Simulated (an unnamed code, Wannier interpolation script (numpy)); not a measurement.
**Strain and the Hall conductivities of SnP**

How sensitive is the Hall response of SnP to the lattice?

Program: the unnamed code. Level of theory: PBEsol, plane waves, spinors with spin–orbit coupling; Wannier interpolation. Results are calculated unless marked as measured.

## 1. The structure

It takes space group Fm-3m (No. 225, cubic). The conventional cell has a = 5.559 Å, b = 5.559 Å, c = 5.559 Å, α = 90.00°, β = 90.00°, γ = 90.00°. Nearest to Sn lie 6 P at 2.78 Å. Nearest to P lie 6 Sn at 2.78 Å. Farther neighbours are not listed.

The cell is taken from the Materials Project. The cell comes from a database of computed structures and need not be a phase that has been made.

## 2. Self-consistent run, the unnamed code

Without spin–orbit coupling the spin Hall conductivity of a non-magnetic crystal vanishes, so the run uses two-component states. It also sets the energy scale for the windows of the Wannier step. A path through the zone is solved too, as a test for the model.

Input file input.yaml:

```yaml
crystal:
  lattice:
    - [0.0, 2.7793363473, 2.7793363473]
    - [2.7793363473, 0.0, 2.7793363473]
    - [2.7793363473, 2.7793363473, 0.0]
  atoms:
    - { symbol: Sn, position: [0.5, 0.5, 0.5] }
    - { symbol: P, position: [0.0, 0.0, 0.0] }
kpoints:
  mp_grid: { grid: [7, 7, 7] }
  band_path:
    path:
      - [0.0, 0.0, 0.0]
      - [0.5, 0.0, 0.5]
      - [0.625, 0.25, 0.625]
      - [0.375, 0.375, 0.75]
      - [0.0, 0.0, 0.0]
      - [0.5, 0.5, 0.5]
    npoints: 15
scf:
  occupations: { method: fermi_dirac, width: 0.05 }
  n_extra_bands: 9
  max_iter: 120
hamiltonian:
  xc: pbesol
magnetization:
  noncollinear: true
  spin_orbit: true
output:
  write_bands: true
  eigenvalues: true
checkpoint:
  write: ck
```

On the command line:

```
$ dft run input.yaml --threads 2 --pin off --max-ram 5120MiB --backend cpu --events-out ev --progress --plain --runs-dir out
```

Numbers of over 12 decimals in the logs are rounded to 6 here.

The log of the run:

```text
scf.n_extra_bands = 9 over 19 filled bands (N_el = 19.0): the run solves 28 bands
Engine: dft, aarch64-unknown-linux-gnu
Pseudopotentials: kind: paw_fr
Pseudopotential: Sn, paw_fr, valence charge 14, recommended cutoff 420 eV (normal), Sn.paw#standard-fr
Pseudopotential: P, paw_fr, valence charge 5, recommended cutoff 420 eV (normal), P.paw#standard-fr
Functional definition: PBEsol
[...]
k-point 0: bands = [... 15 lower, 8.7178, 8.9433, 8.9433, 8.9433, 8.9433, 15.6051, 15.6051, 15.8514, ... 5 higher]
  k-point 1: bands = [... 15 lower, 8.8221, 8.9616, 8.9616, 10.4396, 10.4396, 14.2280, 14.2280, 14.6658, ... 5 higher]
  k-point 2: bands = [... 15 lower, 8.9697, 9.0702, 9.0702, 11.1673, 11.1673, 12.5911, 12.5911, 12.9479, ... 5 higher]
  k-point 19: bands = [... 15 lower, 4.8869, 5.9858, 5.9858, 10.3276, 10.3276, 13.0112, 13.0112, 15.3889, ... 5 higher]
[key lines of the parts left out:]
SCF converged after 7 iterations
Magnetization: |M| = 0.0000 μB,  M = (+0.0000, +0.0000, +0.0000) μB
Free energy (F): -6692.001538 eV
Fermi energy:    10.224880 eV
```

It took 7.9 s on 2 threads of Arm Neoverse V1, shared host; peak memory 0.41 GiB; 15 s of CPU time.

This step gave:

```yaml
fermi_energy: 10.22 eV
```

The run, held to time reversal, converged; its Fermi energy lies at 10.22 eV on this program's zero.

## 3. Wannier functions

Hall sums need up to millions of k-points, far too many to solve directly. Wannier functions carry the Hamiltonian from a coarse mesh to any point. States in the frozen window are kept exactly on the mesh, and the wide outer window gives the s and p orbitals states to project on.

Trial orbitals: Sn 5s, Sn 5p, P 3s and P 3p (16 spinor functions). The windows are counted from the Fermi energy of the run before: outer to 12.9 eV above it, frozen to 2.3 eV.

input.yaml, the sections that differ from step 2:

```yaml
kpoints:
  mp_grid: { grid: [7, 7, 7] }
checkpoint:
  read: ck
output:
  wannier:
    kmesh: [4, 4, 4]
    projections:
      - { species: Sn, l: s, shell: 5 }
      - { species: Sn, l: p, shell: 5 }
      - { species: P, l: s, shell: 3 }
      - { species: P, l: p, shell: 3 }
    seedname: w
    disentanglement: { window: [-3.17, 23.12], frozen_window: [-3.17, 12.55] }
# crystal, scf, hamiltonian, magnetization: as in step 2
```

The log of the run:

```text
[...]
Crystal: 2 atoms, lattice volume = 42.939 Å³
Basis set: ecut = 420 eV, 869 PW (Γ)
Bands: 28, of which v1, the nominal top of the filled ones, is band 19 counted from 1 (18 counted from 0)
Symmetry: 48 space group operations + 48 with time reversal
[...]
k-points: 20 of 343
Projection manifold: j_resolved (fully-relativistic pseudo-atomic orbitals)
[...]
k-point 0: bands = [... 15 lower, 8.7178, 8.9433, 8.9433, 8.9433, 8.9433, 15.6051, 15.6051, 15.8514, ... 5 higher]
  k-point 1: bands = [... 15 lower, 8.8221, 8.9616, 8.9616, 10.4396, 10.4396, 14.2280, 14.2280, 14.6658, ... 5 higher]
  k-point 2: bands = [... 15 lower, 8.9696, 9.0702, 9.0702, 11.1673, 11.1673, 12.5911, 12.5911, 12.9479, ... 5 higher]
  k-point 19: bands = [... 15 lower, 4.8869, 5.9858, 5.9858, 10.3276, 10.3276, 13.0112, 13.0112, 15.3889, ... 5 higher]
[key lines of the parts left out:]
SCF converged after 3 iterations
Magnetization: |M| = 0.0000 μB,  M = (+0.0000, +0.0000, +0.0000) μB
Free energy (F): -6692.001538 eV
Fermi energy:    10.224883 eV
```

The job ended after 11 s (2 threads; peak memory 0.41 GiB).

The run wrote the overlaps, projections and energies for the next step.

## 4. Interpolation on dense meshes

The spin Berry curvature peaks sharply where spin–orbit coupling splits states near the Fermi energy, so the sum is repeated on finer meshes, and a temperature smooths the occupation step.

A script picks the subspace from the projections, lowers the spread by a short descent, and takes spin and orbital operators from the orthonormalised projections. Pairs of states closer than 0.02 eV are damped in the spin and orbital sums (the key broadening serves the optics alone). Meshes are rounded to multiples of the Wannier mesh, and the results are averaged over the point group, which imposes its zeros and equalities. The tops of the windows are set anew from the energies on the Wannier mesh. 

Input file berry.in:

```
seed = w
model = projections
fermi_energy = 10.22488
temperature = 300
threads = 2
electrons = 9
meshes = 32 32 32  64 64 64  96 96 96
reduce_mesh = true
outer_window = -3.17 22.20
frozen_window = -3.17 12.80
subspace_iterations = 15
spread_steps = 150
start = atomic
broadening = 0.1
bands_file = bands.tsv
path = 0 0 0  0.5 0 0.5  0.625 0.25 0.625  0.375 0.375 0.75  0 0 0  0.5 0.5 0.5
check_window = 1.5
```

On the command line:

```
$ python berry.py berry.in
```

The log of the run:

```text
Wannier interpolation of Berry-phase quantities

 bands 40, functions 16, k-points 64 (4 4 4), neighbours 8
 states in the outer window: 20 to 28; frozen: 10 to 14
 subspace: Omega_I = 23.2584 A^2 after 15 iterations; least singular value of the projections 1.66e-12; spread descent 109 steps; share on the trial orbitals 0.9891
 total spread 34.7652 A^2
   n      centre (A)                     spread (A^2)
   1    2.7790    2.7783    2.7794     1.5364
   2    2.7797    2.7807    2.7794     1.5365
   3    2.7795    2.7796    2.7793     2.7663
   4    2.7791    2.7792    2.7793     2.7661
   5    2.7796    2.7792    2.7794     2.7658
   6    2.7789    2.7795    2.7793     2.7664
[...]
sums are averaged over 96 operations of the point group (48 with time reversal)
 Fermi level of the model for 9 electrons at 300 K: 10.0872 eV (-138 meV from the typed one)

 bands on the path within 1.5 eV of the Fermi level: miss against the run's own, r.m.s. 69.7 meV, largest 205 meV (418 levels)
 model ready after 4 s

 anomalous Hall conductivity at the Fermi level (S/cm)
   mesh            T = 0: yz          zx          xy    |  T: yz          zx          xy       seconds   points summed
   32   32   32          0.0         0.0         0.0  |         0.0         0.0         0.0       8.3     32768
   64   64   64          0.0         0.0         0.0  |         0.0         0.0         0.0       2.5      9280
   96   96   96          0.0         0.0         0.0  |         0.0         0.0         0.0       6.5     26432
 mesh 32 32 32: spin Hall z:xy x:yz y:zx      89.6      89.6      89.6; orbital    -947.8    -947.8    -947.8; Nernst   0.000   0.000   0.000
 mesh 64 64 64: spin Hall z:xy x:yz y:zx      89.4      89.4      89.4; orbital    -949.7    -949.7    -949.7; Nernst   0.000   0.000   0.000
 mesh 96 96 96: spin Hall z:xy x:yz y:zx      89.3      89.3      89.3; orbital    -949.7    -949.7    -949.7; Nernst   0.000   0.000   0.000
 largest part removed by the averaging on the shifted mesh 32 32 32 (noise of model and mesh): ahc 1, shc 2, ohc 3

 at the Fermi level, T = 300 K: states below 8.998, density of states 0.650 /eV a cell
[...]
plasma energies xx yy zz (eV):    8.810    8.810    8.810
[...]
spin Hall conductivity ((hbar/e) S/cm); rows current, columns field
   x         0.0        0.0        0.0
             0.0        0.0       89.3
             0.0      -89.3        0.0
   y         0.0        0.0      -89.3
             0.0        0.0        0.0
            89.3        0.0        0.0
   z         0.0       89.3        0.0
           -89.3        0.0        0.0
             0.0        0.0        0.0
 orbital (atom-centred) Hall conductivity ((hbar/e) S/cm); rows current, columns field
   x         0.0        0.0        0.0
             0.0        0.0     -949.7
             0.0      949.7        0.0
   y         0.0        0.0      949.7
             0.0        0.0        0.0
          -949.7        0.0        0.0
   z         0.0     -949.7        0.0
           949.7        0.0        0.0
             0.0        0.0        0.0
[...]
done after 22 s
```

Elapsed: 22 s, on 2 threads; peak memory 0.12 GiB.

The model misses the run's bands near the Fermi energy by more than 50 meV r.m.s. or 400 meV, so its sums are not taken as properties.

Numbers from this step:

```
least singular value of the projections            : 1.66e-12
miss along the path near the Fermi energy, r.m.s.  : 0.06971 eV
miss along the path near the Fermi energy, largest : 0.2047 eV
```

## 5. Self-consistent run, the unnamed code

The cell is changed (axial strain +0.080, counted from the unstrained cell), and the chain is run anew.

The cell differs from the one that the last finished run ended in (a 3.931 → 4.020 Å, b 3.931 → 4.020 Å, c 3.931 → 3.782 Å, α 60.0 → 61.9°, β 60.0 → 61.9°, γ 60.0 → 56.1°).

input.yaml, the sections that differ from step 3:

```yaml
crystal:
  lattice:
    - [0.0, 2.67441765, 3.00168326]
    - [2.67441765, 0.0, 3.00168326]
    - [2.67441765, 2.67441765, 0.0]
  atoms:
    - { symbol: Sn, position: [0.5, 0.5, 0.5] }
    - { symbol: P, position: [0.0, 0.0, 0.0] }
kpoints:
  mp_grid: { grid: [7, 7, 7] }
  band_path:
    path:
      - [0.0, 0.0, 0.0]
      - [0.0, 0.5, 0.5]
      - [0.25, 0.75, 0.5]
      - [0.0, 0.5, 0.0]
      - [0.0, 0.0, 0.0]
      - [0.5, 0.5, 0.0]
    npoints: 15
output:
  write_bands: true
  eigenvalues: true
checkpoint:
  write: ck
# scf, hamiltonian, magnetization: as in step 3
```

On the command line:

```
$ dft run input.yaml --threads 2 --pin off --max-ram 5120MiB --backend cpu --events-out ev --progress --plain --runs-dir out
```

The log of the run:

```text
[...]
Crystal: 2 atoms, lattice volume = 42.939 Å³
Basis set: ecut = 420 eV, 815 PW (Γ)
Bands: 28, of which v1, the nominal top of the filled ones, is band 19 counted from 1 (18 counted from 0)
Symmetry: 16 space group operations + 16 with time reversal
[...]
k-points: 40 of 343
Projection manifold: j_resolved (fully-relativistic pseudo-atomic orbitals)
[...]
k-point 0: bands = [... 15 lower, 8.4879, 8.4974, 8.4974, 9.7028, 9.7028, 14.0295, 14.0295, 15.2507, ... 5 higher]
  k-point 1: bands = [... 15 lower, 8.5248, 9.2943, 9.2943, 10.5267, 10.5267, 12.8839, 12.8839, 15.0760, ... 5 higher]
  k-point 2: bands = [... 15 lower, 8.8952, 9.1423, 9.1423, 11.1474, 11.1474, 11.7542, 11.7542, 13.4502, ... 5 higher]
  k-point 39: bands = [... 15 lower, 4.4027, 7.1500, 7.1500, 8.2375, 8.2375, 13.6359, 13.6359, 16.7666, ... 5 higher]
[key lines of the parts left out:]
SCF converged after 7 iterations
Magnetization: |M| = 0.0000 μB,  M = (+0.0000, +0.0000, +0.0000) μB
Free energy (F): -6691.875935 eV
Fermi energy:    10.050999 eV
```

Run time: 10 s. Hardware: 2 threads; peak memory 0.44 GiB.

Numbers from this step:

```
Fermi energy : 10.05 eV
```

The run, held to time reversal, converged; its Fermi energy lies at 10.05 eV on this program's zero.

## 6. The Wannier set

The Wannier step is made anew for this run.

Trial orbitals: Sn 5s, Sn 5p, P 3s and P 3p (16 spinor functions). The windows are counted from the Fermi energy of the run before: outer to 14.2 eV above it, frozen to 2.8 eV.

input.yaml, the sections that differ from step 5:

```yaml
kpoints:
  mp_grid: { grid: [7, 7, 7] }
checkpoint:
  read: ck
output:
  wannier:
    kmesh: [4, 4, 4]
    projections:
      - { species: Sn, l: s, shell: 5 }
      - { species: Sn, l: p, shell: 5 }
      - { species: P, l: s, shell: 3 }
      - { species: P, l: p, shell: 3 }
    seedname: w
    disentanglement: { window: [-3.24, 24.23], frozen_window: [-3.24, 12.82] }
# crystal, scf, hamiltonian, magnetization: as in step 5
```

The log of the run:

```text
[...]
Crystal: 2 atoms, lattice volume = 42.939 Å³
Basis set: ecut = 420 eV, 815 PW (Γ)
Bands: 28, of which v1, the nominal top of the filled ones, is band 19 counted from 1 (18 counted from 0)
Symmetry: 16 space group operations + 16 with time reversal
[...]
k-points: 40 of 343
Projection manifold: j_resolved (fully-relativistic pseudo-atomic orbitals)
[...]
k-point 0: bands = [... 15 lower, 8.4879, 8.4974, 8.4974, 9.7028, 9.7028, 14.0295, 14.0295, 15.2507, ... 5 higher]
  k-point 1: bands = [... 15 lower, 8.5248, 9.2942, 9.2942, 10.5267, 10.5267, 12.8840, 12.8840, 15.0760, ... 5 higher]
  k-point 2: bands = [... 15 lower, 8.8952, 9.1423, 9.1423, 11.1474, 11.1474, 11.7542, 11.7542, 13.4502, ... 5 higher]
  k-point 39: bands = [... 15 lower, 4.4027, 7.1500, 7.1500, 8.2375, 8.2375, 13.6359, 13.6359, 16.7666, ... 5 higher]
[key lines of the parts left out:]
SCF converged after 3 iterations
Magnetization: |M| = 0.0000 μB,  M = (+0.0000, +0.0000, +0.0000) μB
Free energy (F): -6691.875935 eV
Fermi energy:    10.050992 eV
```

It took 10 s on 2 threads; peak memory 0.44 GiB; 19 s of CPU time.

The run warns that some states missed the solver's threshold; the test on the path below shows whether that reached the model.

The run wrote the overlaps, projections and energies for the next step.

## 7. Berry-phase sums

The script again builds its own model from the overlaps and sums it.

Input file berry.in:

```
seed = w
model = projections
fermi_energy = 10.05100
temperature = 300
threads = 2
electrons = 9
meshes = 32 32 32  64 64 64  100 100 100
reduce_mesh = true
outer_window = -3.24 23.03
frozen_window = -3.24 13.05
subspace_iterations = 15
spread_steps = 150
start = atomic
broadening = 0.1
bands_file = bands.tsv
path = 0 0 0  -0 0.5 0.5  0.25 0.75 0.5  0 0.5 -0  0 0 0  0.5 0.5 0
check_window = 1.5
```

On the command line:

```
$ python berry.py berry.in
```

The log of the run:

```text
Wannier interpolation of Berry-phase quantities

 bands 40, functions 16, k-points 64 (4 4 4), neighbours 10
 states in the outer window: 20 to 28; frozen: 10 to 14
 subspace: Omega_I = 22.6869 A^2 after 15 iterations; least singular value of the projections 5.18e-11; spread descent 150 steps; share on the trial orbitals 0.9868
 total spread 34.1696 A^2
   n      centre (A)                     spread (A^2)
   1    2.6685    2.6746    3.0017     1.5472
   2    2.6804    2.6742    3.0017     1.5472
   3    2.6741    2.6741    3.0017     2.6688
   4    2.6747    2.6747    3.0017     2.6689
   5    2.6789    2.6748    3.0021     3.0276
   6    2.6701    2.6738    3.0013     3.0287
[...]
sums are averaged over 32 operations of the point group (16 with time reversal)
 Fermi level of the model for 9 electrons at 300 K: 10.1334 eV (+82 meV from the typed one)

 bands on the path within 1.5 eV of the Fermi level: miss against the run's own, r.m.s. 50.2 meV, largest 232 meV (392 levels)
 model ready after 8 s

 anomalous Hall conductivity at the Fermi level (S/cm)
   mesh            T = 0: yz          zx          xy    |  T: yz          zx          xy       seconds   points summed
   32   32   32          0.0         0.0         0.0  |         0.0         0.0         0.0       8.0     32768
   64   64   64          0.0         0.0         0.0  |         0.0         0.0         0.0       5.8     22336
  100  100  100          0.0         0.0         0.0  |         0.0         0.0         0.0      18.8     75712
 mesh 32 32 32: spin Hall z:xy x:yz y:zx      89.1     132.3     133.1; orbital    -947.2   -1006.6    -801.4; Nernst   0.000   0.000   0.000
 mesh 64 64 64: spin Hall z:xy x:yz y:zx      89.8     131.1     132.1; orbital    -948.6    -992.8    -805.5; Nernst   0.000   0.000   0.000
 mesh 100 100 100: spin Hall z:xy x:yz y:zx      89.5     131.1     132.0; orbital    -948.6    -992.8    -805.5; Nernst   0.000   0.000   0.000
 largest part removed by the averaging on the shifted mesh 32 32 32 (noise of model and mesh): ahc 0, shc 1, ohc 22

 at the Fermi level, T = 300 K: states below 9.000, density of states 0.694 /eV a cell
[...]
plasma energies xx yy zz (eV):    8.908    8.908    5.268
[...]
spin Hall conductivity ((hbar/e) S/cm); rows current, columns field
   x         0.0        0.0        0.0
             0.0        0.0      131.1
             0.0     -132.0        0.0
   y         0.0        0.0     -131.1
             0.0        0.0        0.0
           132.0        0.0        0.0
   z         0.0       89.5        0.0
           -89.5        0.0        0.0
             0.0        0.0        0.0
 orbital (atom-centred) Hall conductivity ((hbar/e) S/cm); rows current, columns field
   x         0.0        0.0        0.0
             0.0        0.0     -992.8
             0.0      805.5        0.0
   y         0.0        0.0      992.8
             0.0        0.0        0.0
          -805.5        0.0        0.0
   z         0.0     -948.6        0.0
           948.6        0.0        0.0
             0.0        0.0        0.0
[...]
done after 40 s
```

It took 41 s on 2 threads; peak memory 0.14 GiB.

The model misses the run's bands near the Fermi energy by more than 50 meV r.m.s. or 400 meV, so its sums are not taken as properties.

Read from the output:

* least singular value of the projections: 5.18e-11
* miss along the path near the Fermi energy, r.m.s.: 0.05024 eV
* miss along the path near the Fermi energy, largest: 0.2321 eV

## 8. SCF on spinors, the unnamed code

The cell is changed (volume strain -0.030, counted from the unstrained cell), and the chain is run anew.

The cell differs from the one that the last finished run ended in (a 4.020 → 3.891 Å, b 4.020 → 3.891 Å, c 3.782 → 3.891 Å, α 61.9 → 60.0°, β 61.9 → 60.0°, γ 56.1 → 60.0°).

input.yaml, the sections that differ from step 6:

```yaml
crystal:
  lattice:
    - [0.0, 2.75126032, 2.75126032]
    - [2.75126032, 0.0, 2.75126032]
    - [2.75126032, 2.75126032, 0.0]
  atoms:
    - { symbol: Sn, position: [0.5, 0.5, 0.5] }
    - { symbol: P, position: [0.0, 0.0, 0.0] }
kpoints:
  mp_grid: { grid: [7, 7, 7] }
  band_path:
    path:
      - [0.0, 0.0, 0.0]
      - [0.5, 0.0, 0.5]
      - [0.625, 0.25, 0.625]
      - [0.375, 0.375, 0.75]
      - [0.0, 0.0, 0.0]
      - [0.5, 0.5, 0.5]
    npoints: 15
output:
  write_bands: true
  eigenvalues: true
checkpoint:
  write: ck
# scf, hamiltonian, magnetization: as in step 6
```

On the command line:

```
$ dft run input.yaml --threads 2 --pin off --max-ram 5120MiB --backend cpu --events-out ev --progress --plain --runs-dir out
```

The log of the run:

```text
[...]
Crystal: 2 atoms, lattice volume = 41.651 Å³
Basis set: ecut = 420 eV, 869 PW (Γ)
Bands: 28, of which v1, the nominal top of the filled ones, is band 19 counted from 1 (18 counted from 0)
Symmetry: 48 space group operations + 48 with time reversal
[...]
k-points: 20 of 343
Projection manifold: j_resolved (fully-relativistic pseudo-atomic orbitals)
[...]
k-point 0: bands = [... 15 lower, 9.1346, 9.3642, 9.3642, 9.3642, 9.3642, 16.2234, 16.2234, 16.2891, ... 5 higher]
  k-point 1: bands = [... 15 lower, 9.2414, 9.3825, 9.3825, 11.0469, 11.0469, 14.7646, 14.7646, 15.1784, ... 5 higher]
  k-point 2: bands = [... 15 lower, 9.3919, 9.4936, 9.4936, 11.7293, 11.7293, 13.0789, 13.0789, 13.4312, ... 5 higher]
  k-point 19: bands = [... 15 lower, 5.1643, 6.3125, 6.3125, 10.8282, 10.8282, 13.5563, 13.5563, 15.8682, ... 5 higher]
[key lines of the parts left out:]
SCF converged after 7 iterations
Magnetization: |M| = 0.0000 μB,  M = (+0.0000, +0.0000, +0.0000) μB
Free energy (F): -6692.009127 eV
Fermi energy:    10.709208 eV
```

Elapsed: 7.6 s, on 2 threads; peak memory 0.41 GiB.

This step gave:

* Fermi energy: 10.71 eV

The run, held to time reversal, converged; its Fermi energy lies at 10.71 eV on this program's zero.

(Part 1 of 2 ends here.)

[Logs and program files are shortened in this print: banners, set-up blocks, solver, clock and traceback lines can be left out without a mark of their own.]

[Logs are printed without paths, hosts, clocks, repeated set-up lines and the standing remarks that a program may print on its own settings, such as how far it seeks lower states.]

[Hosts, paths, dates, database ids (printed as entryN), source tags and the programs' standing remarks are cut or masked in the printed files.]

[Where a cell is said to come from a database of computed structures, the database is the Materials Project.]

[Lattice constants of own cells that a recipe calls measured were typed without a cited source.]
